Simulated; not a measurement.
```yaml
crystal:
  lattice:
    - [7.6006716, 0.0, 0.0]
    - [0.0, 5.6809723, 0.0]
    - [-3.0583115, 0.0, 7.2304211]
  atoms:
    - { symbol: Pb, position: [0.08860114, 0.75435687, 0.11706189] }
    - { symbol: Pb, position: [0.91139886, 0.25435687, 0.38293811] }
    - { symbol: Pb, position: [0.91139886, 0.24564313, 0.88293811] }
    - { symbol: Pb, position: [0.08860114, 0.74564313, 0.61706189] }
    - { symbol: Pb, position: [0.61225745, 0.74169656, 0.1461472] }
    - { symbol: Pb, position: [0.38774255, 0.24169656, 0.3538528] }
    - { symbol: Pb, position: [0.38774255, 0.25830344, 0.8538528] }
    - { symbol: Pb, position: [0.61225745, 0.75830344, 0.6461472] }
    - { symbol: O, position: [0.36872257, 0.62692466, 0.26513309] }
    - { symbol: O, position: [0.63127743, 0.12692466, 0.23486691] }
    - { symbol: O, position: [0.63127743, 0.37307534, 0.73486691] }
    - { symbol: O, position: [0.36872257, 0.87307534, 0.76513309] }
    - { symbol: O, position: [0.8094494, 0.90880329, 0.94956916] }
    - { symbol: O, position: [0.1905506, 0.40880329, 0.55043084] }
    - { symbol: O, position: [0.1905506, 0.09119671, 0.05043084] }
    - { symbol: O, position: [0.8094494, 0.59119671, 0.44956916] }
    - { symbol: O, position: [0.93369731, 0.43250456, 0.14039835] }
    - { symbol: O, position: [0.06630269, 0.93250456, 0.35960165] }
    - { symbol: O, position: [0.06630269, 0.56749544, 0.85960165] }
    - { symbol: O, position: [0.93369731, 0.06749544, 0.64039835] }
basis:
  ecutwfc: 420
  xc_grid: 2
hamiltonian:
  xc: pbesol
  pseudopotentials: { kind: paw, paw: { folder: soft_1 }, xc_functional: pbe }
kpoints:
  mp_grid: { grid: [4, 5, 4] }
scf:
  occupations: { method: fermi_dirac, width: 0.01 }
  max_iter: 150
output:
  forces: true
  stress: true
relax:
  f_tol: 0.01
  max_steps: 60
  cell: {}
checkpoint:
  write: "../pbesol.run"
  compress: false
  write_wavefunctions: false
  write_every: 100000
# title: Pb2O3 (P2_1/c) as a reference phase
# method: plane-wave PAW DFT, PBEsol; relaxation of a reference phase for chemical potentials; PAW set soft_1
# program: unnamed code
# settings: cutoff 420 eV, 4×5×4 k-mesh, smearing width 0.01 eV, PAW set soft 1
# cost: 1 run, 2.5 min in all on 4 threads of Arm Neoverse V1, shared host (the runs of this entry)
# formation energy from Pb (fcc) and O (O2 molecule): -0.997 eV/atom
# volume per atom, start and end: 15.61 and 15.44 Å³
# cell vectors at the end, lengths: 7.568, 5.669, 7.812 Å
```

[Logs are printed without paths, hosts, clocks, repeated set-up lines and the standing remarks that a program may print on its own settings, such as how far it seeks lower states.]

[Hosts, paths, dates, database ids (printed as entryN), source tags and the programs' standing remarks are cut or masked in the printed files.]
